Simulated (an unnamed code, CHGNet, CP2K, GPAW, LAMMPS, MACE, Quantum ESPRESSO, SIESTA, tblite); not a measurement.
## GPAW on glassy 69SiO2-10CaO-10Na2O-10BaO (mol %) (81 atoms): settings against a plane-wave reference

Aim: run glassy 69SiO2-10CaO-10Na2O-10BaO (mol %) (81 atoms) in GPAW and see how near its forces come to a plane-wave reference.

Method: the method is named at each step, in GPAW 26.7.0.

### 1. The structure

The cell holds 81 atoms: 20 Si, 3 Ca, 6 Na, 3 Ba and 49 O. Cell: a = 10.453 Å, b = 10.453 Å, c = 10.453 Å, α = 90.0°, β = 90.0°, γ = 90.0°. 81 atoms (20 Si, 3 Ca, 6 Na, 3 Ba, 49 O) placed at random at 2.8 g/cm³, melted at 4000 K for 10 ps at fixed volume with the Morse and Coulomb pair potential with partial charges (Pedone, Malavasi, Menziani, Cormack and Segre, J. Phys. Chem. B 110, 11780 (2006)). Quenched from 4000 K to 300 K at 8 K/ps and fixed volume, held 10 ps at zero pressure.

The yardstick, on the same geometry:

```
method                                           : Kohn-Sham DFT, PBE, SSSP efficiency 1.3.0 pseudopotentials, plane waves (Quantum ESPRESSO 7.5); sssp-pbe-1.3.0-efficiency, cutoffs 60/480 Ry, Γ point
r.m.s. force component                           : 1.324 eV/Å
longest force                                    : 5.525 eV/Å
pressure                                         : 5.761 GPa
gap (highest filled to lowest empty level) : 2.945 eV
time                                             : 4.1 min on 4 MPI ranks of Arm Neoverse V2, shared host
CPU time                                         : 16 min
```

### 2. PBE, LCAO dzp, h 0.18 Å

Method: Kohn-Sham DFT, PBE, PAW, atomic orbitals (dzp).

File run.py:

```python
import numpy as np
from ase.io import read
from gpaw import GPAW, FermiDirac

atoms = read("structure.xyz")
atoms.calc = GPAW(
    mode="lcao",
    basis="dzp",
    h=0.18,
    xc="PBE",
    kpts={"size": (1, 1, 1), "gamma": True},
    occupations=FermiDirac(0.05),
    maxiter=200,
    symmetry={"point_group": False},
    txt="gpaw.txt",
)
energy = atoms.get_potential_energy(force_consistent=True)
forces = atoms.get_forces()
print(f"energy {energy:.6f} eV")
print("forces (eV/A)")
for i, (a, f) in enumerate(zip(atoms, forces)):
    print(f"{i:4d} {a.symbol:2s} {f[0]:10.5f} {f[1]:10.5f} {f[2]:10.5f}")
print(f"Fermi level {atoms.calc.get_fermi_level():.4f} eV")
for k in range(len(atoms.calc.get_ibz_k_points())):
    for s in range(atoms.calc.get_number_of_spins()):
        e = atoms.calc.get_eigenvalues(kpt=k, spin=s)
        n = np.searchsorted(e, atoms.calc.get_fermi_level())
        print(f"k {k} spin {s} levels about the Fermi level:", np.round(e[max(n - 6, 0):n], 4).tolist(), "|", np.round(e[n:n + 6], 4).tolist())
```

File structure.xyz:

```xyz
81
Lattice="10.45342 0.00000 0.00000 0.00000 10.45342 0.00000 0.00000 0.00000 10.45342" Properties=species:S:1:pos:R:3 pbc="T T T"
Si 9.66565 7.84027 6.91441
Si 7.35618 0.19004 1.28932
Si 3.89359 9.83510 7.65797
Si 3.93592 2.13260 0.90349
Si 10.45300 0.24273 0.62741
Si 1.17841 4.73927 8.87694
Si 7.65880 3.34185 0.95314
Si 6.75019 5.46379 9.42167
Si 1.23998 0.87861 3.48381
Si 9.50613 6.88734 9.82998
Si 3.98077 10.03466 2.31292
Si 5.25880 4.17395 2.86601
Si 1.22148 10.13919 6.32317
Si 3.08909 4.63013 6.59214
Si 2.37387 8.88164 10.33582
Si 0.00272 1.78158 8.49121
Si 9.11653 5.12333 5.53383
Si 4.84756 2.40930 8.31246
Si 1.30898 4.04286 4.07035
Si 7.77369 2.59119 7.00327
Ca 0.84767 3.35461 1.18155
Ca 4.27942 6.82535 8.37685
Ca 3.25864 5.85412 1.22054
Na 5.98103 4.90840 5.80740
Na 9.64663 5.90461 2.61074
Na 7.97042 2.72489 3.74107
Na 8.87506 10.37241 4.67540
Na 3.90425 7.23460 4.50417
Na 6.36373 7.51423 6.31763
Ba 7.43332 9.95720 8.66850
Ba 5.36574 0.61560 5.04179
Ba 7.02700 7.31656 2.26975
O 5.39156 5.77844 10.26369
O 3.19383 9.46191 9.00196
O 1.32800 2.46648 3.55280
O 7.90456 6.56088 9.77782
O 8.27660 4.00512 6.45509
O 8.11948 5.80217 4.47511
O 7.61594 1.61673 5.84628
O 7.42266 4.09868 9.98281
O 2.46868 1.66931 0.70487
O 8.88656 1.85527 8.07934
O 1.51188 4.97917 2.83904
O 2.49105 7.36161 10.03403
O 0.75944 0.32040 4.92607
O 0.53971 3.36224 8.22747
O 6.33446 2.66071 7.79647
O 4.11792 3.44649 1.91559
O 7.53660 0.22004 2.81511
O 2.83957 9.93159 6.45478
O 4.84359 5.65509 2.91473
O 0.30022 0.52706 2.24236
O 6.27937 5.71948 7.94000
O 6.42812 9.62425 0.58163
O 9.71457 6.33111 6.41924
O 7.42674 1.77144 0.82812
[... 21 atom lines left out ...]
O 5.39396 3.36255 4.25057
O 2.07668 5.40578 7.65995
O 2.29829 4.08656 5.31776
O 0.02666 1.53393 10.06288
```

Launch:

```console
> OMP_NUM_THREADS=1 python run.py > output.txt
```

Log:

```text
energy -545.032455 eV
forces (eV/A)
   0 Si    1.42731    0.02077    1.97447
   1 Si    1.97736    1.91718   -0.58479
   2 Si   -1.43601    1.31712    2.05697
   3 Si   -0.06223    0.92342   -0.20020
   4 Si   -1.45422   -0.66681    1.11038
   5 Si   -1.81850    0.86476   -3.15521
   6 Si   -0.70847    0.54810   -1.80913
   7 Si   -0.90300    0.33900    1.52582
   8 Si    3.20570   -0.84100   -1.37020
   9 Si   -0.51489    0.15810   -0.01597
  10 Si   -2.30281    0.98335   -0.52158
  11 Si    0.42359   -4.35338    0.59278
  12 Si    0.69042    1.18371    2.46818
  13 Si   -1.46690   -1.08109    2.04128
  14 Si    2.29710   -0.03213   -1.52794
  15 Si    1.21421    3.64684   -1.93050
  16 Si   -1.98860    0.96969    0.73703
  17 Si   -2.69008    0.76879   -1.65751
  18 Si   -0.62178   -0.48810    1.82325
  19 Si    1.49610    0.84408    3.35319
  20 Ca    0.30924   -0.54406   -0.70716
  21 Ca   -0.88191   -0.98802    1.27539
  22 Ca    0.07551   -0.69281   -1.30664
  23 Na    0.26470   -0.70807   -0.02052
[...]
73 O     0.93683   -0.99194   -0.04189
  74 O     0.21733    1.09091    2.67452
  75 O     0.50464   -0.20021    0.84393
  76 O     3.17890   -1.94149   -1.80780
  77 O     0.46390   -0.88103    1.34334
  78 O    -0.48207    0.76674   -0.21422
  79 O     0.51475   -1.21023   -0.22073
  80 O     0.05340    0.23842    1.89230
Fermi level 4.7697 eV
k 0 spin 0 levels about the Fermi level: [2.8763, 2.9582, 3.0511, 3.1369, 3.3613, 3.3954] | [6.2231, 7.0825, 7.5606, 7.7082, 7.7975, 8.0057]
```

gpaw.txt:

```text
Input parameters:
  mode=LCAO(),
  basis={'default': 'dzp'},
  h=0.18,
  kpts=MonkhorstPack(size=(1, 1, 1), gamma=True),
  maxiter=200,
  occupations=Occupations(name='fermi-dirac', width=0.05, fixmagmom=False),
  symmetry=Symmetry(point_group=False),
  xc=XC(name='PBE')
Unit cell  # Å
| periodic |         x |         y |         z |   lengths |    angles |
|----------|-----------|-----------|-----------|-----------|-----------|
|      yes | 10.453420 |  0.000000 |  0.000000 | 10.453420 | 90.000000 |
|      yes |  0.000000 | 10.453420 |  0.000000 | 10.453420 | 90.000000 |
|      yes |  0.000000 |  0.000000 | 10.453420 | 10.453420 | 90.000000 |
Number of symmetries: 1
Symmetry operations  # r_c * U_cc + t_c -> r_c
|   | kind |            matrix            |
|---|------|------------------------------|
| 0 |  E   |  1, 0, 0,  0, 1, 0,  0, 0, 1 |
BZ-sampling:
  Number of BZ points: 1
  Number of IBZ points: 1
  Monkhorst-Pack size: [1, 1, 1]
  Monkhorst-Pack shift: [0, 0, 0]
[... lines left out ...]
eigensolver:
density mixing:
  MSR1-Mixer
occupation numbers:
  Fermi-Dirac:
    width: 0.0500  # eV
FastPoissonSolver using
    Stencil: 6*3+1=19 point O(h^6) finite-difference Laplacian
xc functional:
  name: PBE with 2 nearest neighbor stencil
interpolation: tri-quintic # 5. degree polynomial
convergence criteria:
- Maximum [total energy] change in last 3 cyles: 0.0005 eV / valence electron
- Maximum integral of absolute [dens]ity change: 0.0001 electrons / valence electron
- Maximum integral of absolute [eigenst]ate change: 4e-08 eV^2 / valence electron
maximum number of iterations: 200
SCF iterations
|iter     |      energy | eigst |  dens |
|---------|-------------|-------|-------|
|iter:   1| -596.175118 |      c|       |
|iter:   2| -582.824870 |      c| -0.83 |
|iter:   3| -544.462045 |      c| -0.88 |
|iter:   4| -544.837471 |      c| -1.47 |
|iter:   5| -545.065901 |      c| -1.77 |
|iter:   6| -545.033211c|      c| -2.27 |
|iter:   7| -545.032610c|      c| -3.07 |
|iter:   8| -545.032468c|      c| -3.49 |
|iter:   9| -545.032456c|      c| -3.93 |
|iter:  10| -545.032455c|      c| -4.40c|
Converged in 10 steps
Energy contributions relative to reference atoms: (reference = -1003606.445976)
Energy contributions:
  Kinetic:         726.921321
  Coulomb:        -618.105848
  Zero:              4.923869
  External:          0.000000
  Xc:             -658.771797
  Entropy:          -0.000000
  Spinorbit:         0.000000
  ----------------------------
  Free energy:    -545.032455
  Extrapolated:   -545.032455
dipole moment: (-1.384530, -21.733513, 26.295406)  # |e|*Ang
Fermi level: 4.770
Eigenvalues  # (at kpt = [0.000, 0.000, 0.000])
| band index |      eig [eV] | occ [0-2] |
|------------|---------------|-----------|
|          0 |       -35.662 |     2.000 |
|        ... |               |           |
|        230 |         2.688 |     2.000 |
|        231 |         2.858 |     2.000 |
[...]
|        245 |         8.285 |     0.000 |
|        ... |               |           |
|        289 |        11.110 |     0.000 |
Gap: 2.828 eV
Transition (v -> c):
  (s=0, k=0, n=237, [0.00, 0.00, 0.00]) -> (s=0, k=0, n=238, [0.00, 0.00, 0.00])
No difference between direct/indirect transitions
```

Hardware: 1 thread of Arm Neoverse V2, shared host.

Banners, paths, timers and routine set-up lines are dropped from the logs unmarked, and long logs keep their key lines alone; longer cuts are marked.

Against the reference:

```yaml
r_m_s_force_component: 1.586 eV/Å
r_m_s_difference_of_force_components: 342.8 meV/Å
longest_difference_of_force_vectors: 1170 meV/Å
force_difference_over_r_m_s_force: 25.89 %
slope_of_forces_against_the_reference_s: 1.184
correlation_of_force_components: 0.9884
spacing_of_highest_filled_and_lowest_empty_level: 2.828 eV
gap_difference: -0.1176 eV
```

This run lies far from the reference in forces at the same functional. Basis and potentials both differ; the latter hold 476 valence electrons against the reference's 488.

Length of the force difference by element (eV/Å):

```
element  atoms   mean  most
     Ba      3   0.14  0.17
     Ca      3  0.076  0.14
     Na      6  0.080  0.11
      O     49   0.68   1.2
     Si     20   0.25  0.43
```

Levels nearest the highest filled one (eV from it): -0.52, -0.44, -0.34, -0.26, -0.03, 0.00, 2.83, 3.69, 4.17, 4.31, 4.40, 4.61.

A closer look about O73, which bears the longest force: 9 atoms, nearest first, numbered in the order of the input, with positions taken from that point.

```
atom      x      y      z  distance (Å)     Fx     Fy  Fz (eV/Å)
 O73   0.00   0.00   0.00          0.00   3.38  -0.80       5.65
 Si6  -0.91   0.39  -1.13          1.50  -1.82   0.86      -3.16
Ca21  -1.25  -1.00   1.63          2.28   0.31  -0.54      -0.71
Ca23   1.17   1.50   1.67          2.53   0.08  -0.69      -1.31
 O46  -1.55  -0.99  -1.78          2.56  -0.84  -2.39      -0.78
 O79  -0.02   1.05  -2.35          2.57  -0.48   0.77      -0.21
 O68  -2.17   1.29  -0.66          2.61   0.31  -1.43      -0.97
 O41   0.38  -2.68   1.15          2.95  -2.98   0.07       0.12
 O44   0.40   3.01   0.03          3.03   0.01  -3.48       0.05
```

Atoms are counted from 1 here, from 0 in the log.

Forces lie 26 % from the reference's.

The difference per atom is largest on O (0.68 eV/Å on average, against 0.25 on Si).

### 3. PBE, grid h 0.2 Å

Method: Kohn-Sham DFT, PBE, PAW, finite differences on a real-space grid.

Edit run.py of step 2 so:

```diff
@@ -3,2 +3,3 @@
 from gpaw import GPAW, FermiDirac
+from ase.parallel import parprint as print
 
@@ -6,5 +7,4 @@
 atoms.calc = GPAW(
-    mode="lcao",
-    basis="dzp",
-    h=0.18,
+    mode="fd",
+    h=0.2,
     xc="PBE",
@@ -14,2 +14,3 @@
     symmetry={"point_group": False},
+    nbands=290,
     txt="gpaw.txt",
```

structure.xyz is that of step 2.

Launch:

```console
> OMP_NUM_THREADS=1 mpirun -np 2 gpaw python run.py > output.txt
```

Log:

```text
energy -595.792376 eV
forces (eV/A)
   0 Si    1.33422    0.15536    1.93183
   1 Si    2.22222    1.86474   -0.58684
   2 Si   -1.23612    1.29963    2.01395
   3 Si   -0.03917    0.86633   -0.18972
   4 Si   -1.54774   -0.71482    1.11755
   5 Si   -1.79536    0.81236   -3.18411
   6 Si   -0.59322    0.50378   -1.64385
   7 Si   -0.97807    0.57397    1.51979
   8 Si    3.08266   -0.73902   -1.31347
   9 Si   -0.65954    0.16635    0.04743
  10 Si   -2.27418    0.82690   -0.30300
  11 Si    0.39928   -4.22087    0.56115
[...]
76 O     2.72034   -1.54015   -1.61021
  77 O     0.42121   -0.61658    0.80971
  78 O    -0.52578    0.26770   -0.15406
  79 O     0.35382   -0.98770   -0.21968
  80 O     0.01279   -0.07272    1.60620
Fermi level 4.7165 eV
k 0 spin 0 levels about the Fermi level: [2.7385, 2.8384, 2.932, 3.0307, 3.2103, 3.2647] | [6.2285, 7.0763, 7.5417, 7.6824, 7.769, 7.972]
```

gpaw.txt:

```text
Input parameters:
  mode=FD(),
  h=0.2,
  kpts=MonkhorstPack(size=(1, 1, 1), gamma=True),
  maxiter=200,
  nbands=290,
  occupations=Occupations(name='fermi-dirac', width=0.05, fixmagmom=False),
  symmetry=Symmetry(point_group=False),
  xc=XC(name='PBE')
Diagonalizing LCAO Hamiltonian
[... lines left out ...]
  Converge bands: occupied
[... lines left out ...]
  Fermi-Dirac:
[... lines left out ...]
convergence criteria:
- Maximum [total energy] change in last 3 cyles: 0.0005 eV / valence electron
[... lines left out ...]
Converged in 18 steps
[... lines left out ...]
  Free energy:    -595.792376
[... lines left out ...]
dipole moment: (-1.625044, -21.774207, 26.897979)  # |e|*Ang
Fermi level: 4.717
Eigenvalues  # (at kpt = [0.000, 0.000, 0.000])
| band index |      eig [eV] | occ [0-2] |
|------------|---------------|-----------|
|          0 |       -35.647 |     2.000 |
|        ... |               |           |
|        230 |         2.571 |     2.000 |
|        231 |         2.732 |     2.000 |
[...]
|        245 |         8.252 |     0.000 |
|        ... |               |           |
|        289 |        11.611 |     0.000 |
Gap: 2.964 eV
Transition (v -> c):
  (s=0, k=0, n=237, [0.00, 0.00, 0.00]) -> (s=0, k=0, n=238, [0.00, 0.00, 0.00])
No difference between direct/indirect transitions
```

Compared with the plane-wave run:

```yaml
r_m_s_force_component: 1.428 eV/Å
r_m_s_difference_of_force_components: 133.1 meV/Å
longest_difference_of_force_vectors: 536.3 meV/Å
force_difference_over_r_m_s_force: 10.05 %
slope_of_forces_against_the_reference_s: 1.077
correlation_of_force_components: 0.9982
spacing_of_highest_filled_and_lowest_empty_level: 2.964 eV
gap_difference: 0.0185 eV
```

Against the first run (26 %), the force difference from the reference is 10 % (18 SCF steps against 10).

### 4. PBE, LCAO sz(dzp), h 0.18 Å

Method: Kohn-Sham DFT, PBE, PAW, atomic orbitals (sz(dzp)).

Edit run.py of step 3 so:

```diff
@@ -3,3 +3,2 @@
 from gpaw import GPAW, FermiDirac
-from ase.parallel import parprint as print
 
@@ -7,4 +6,5 @@
 atoms.calc = GPAW(
-    mode="fd",
-    h=0.2,
+    mode="lcao",
+    basis="sz(dzp)",
+    h=0.18,
     xc="PBE",
@@ -14,3 +14,2 @@
     symmetry={"point_group": False},
-    nbands=290,
     txt="gpaw.txt",
```

structure.xyz is that of step 3.

Launch:

```console
> OMP_NUM_THREADS=1 python run.py > output.txt
```

Log:

```text
energy -426.884197 eV
forces (eV/A)
   0 Si    3.94425   -0.91552    1.95844
   1 Si    2.11725    3.23292   -1.16805
   2 Si   -1.94049    2.14300    2.09384
   3 Si    1.48490    2.37781   -1.29244
   4 Si   -0.90145   -0.81514    1.83477
   5 Si   -3.33143    1.78062   -4.29576
   6 Si   -1.82788   -0.11088   -3.22422
   7 Si    0.69650   -0.63761    1.71857
   8 Si    2.63146   -0.64416   -1.01917
   9 Si   -0.09100    0.39961   -0.75467
  10 Si   -2.67719    0.52451   -1.18070
  11 Si    0.67794   -4.51017   -0.16796
  12 Si    0.79713    1.28384    2.25297
  13 Si   -1.89544   -3.01523    1.60406
  14 Si    2.01087    1.56520   -1.68370
  15 Si    2.02596    3.87804   -2.26398
  16 Si   -1.10734   -0.08118    2.49652
  17 Si   -2.76071    1.27031   -1.74118
  18 Si   -0.71858   -1.78488    3.26862
  19 Si    1.25363    2.34262    5.42179
  20 Ca    0.50254   -0.88338   -0.88905
  21 Ca   -1.09272   -0.95856    1.01078
  22 Ca    0.00551   -0.98893   -1.46570
  23 Na    0.27810   -0.63435    0.13688
[...]
73 O     0.82560   -1.07348    0.02076
  74 O     0.53834    1.39360    5.93464
  75 O     1.32422   -0.35777    1.08019
  76 O     5.34305   -4.09397   -1.96822
  77 O     0.91099   -2.56741    4.06781
  78 O    -0.29928    1.94756   -0.17522
  79 O     0.66248   -1.33078   -0.08307
  80 O     0.04202    1.07258    2.65650
Fermi level 5.7014 eV
k 0 spin 0 levels about the Fermi level: [3.877, 3.9685, 4.0781, 4.1159, 4.332, 4.3806] | [6.9309, 7.9908, 8.4125, 8.459, 8.5464, 8.8102]
```

gpaw.txt:

```text
Input parameters:
  mode=LCAO(),
  basis={'default': 'sz(dzp)'},
  h=0.18,
  kpts=MonkhorstPack(size=(1, 1, 1), gamma=True),
  maxiter=200,
  occupations=Occupations(name='fermi-dirac', width=0.05, fixmagmom=False),
  symmetry=Symmetry(point_group=False),
  xc=XC(name='PBE')
Unit cell  # Å
| periodic |         x |         y |         z |   lengths |    angles |
[... lines left out ...]
  Fermi-Dirac:
[... lines left out ...]
convergence criteria:
- Maximum [total energy] change in last 3 cyles: 0.0005 eV / valence electron
[... lines left out ...]
Converged in 10 steps
[... lines left out ...]
  Free energy:    -426.884197
  Extrapolated:   -426.884197
dipole moment: (-1.949964, -21.725928, 24.680753)  # |e|*Ang
Fermi level: 5.701
Eigenvalues  # (at kpt = [0.000, 0.000, 0.000])
| band index |      eig [eV] | occ [0-2] |
|------------|---------------|-----------|
|          0 |       -34.497 |     2.000 |
|        ... |               |           |
|        230 |         3.647 |     2.000 |
|        231 |         3.740 |     2.000 |
[...]
|        245 |         9.068 |     0.000 |
|        ... |               |           |
|        289 |        12.289 |     0.000 |
Gap: 2.550 eV
Transition (v -> c):
  (s=0, k=0, n=237, [0.00, 0.00, 0.00]) -> (s=0, k=0, n=238, [0.00, 0.00, 0.00])
No difference between direct/indirect transitions
```

Hardware: 1 thread.

Compared with the plane-wave run:

```
r.m.s. force component                           : 2.449 eV/Å
r.m.s. difference of force components            : 1352 meV/Å
longest difference of force vectors              : 4562 meV/Å
force difference over r.m.s. force               : 102.1 %
slope of forces against the reference's          : 1.688
correlation of force components                  : 0.9129
gap (highest filled to lowest empty level) : 2.55 eV
gap difference                                   : -0.395 eV
```

This is a coarse setting, run to see what it loses.

Against the first run (26 %), the force difference from the reference is 102 %, with 396 basis functions against 1173: the smaller basis costs accuracy.

(Continued in part 2 of 2.)

[Also dropped from logs without a mark: logging warnings of Python, and SIESTA's first energy breakdown and zero terms.]

[Logs are printed without paths, hosts, clocks, repeated set-up lines and the standing remarks that a program may print on its own settings, such as how far it seeks lower states.]

[Hosts, paths, dates, database ids (printed as entryN), source tags and the programs' standing remarks are cut or masked in the printed files.]
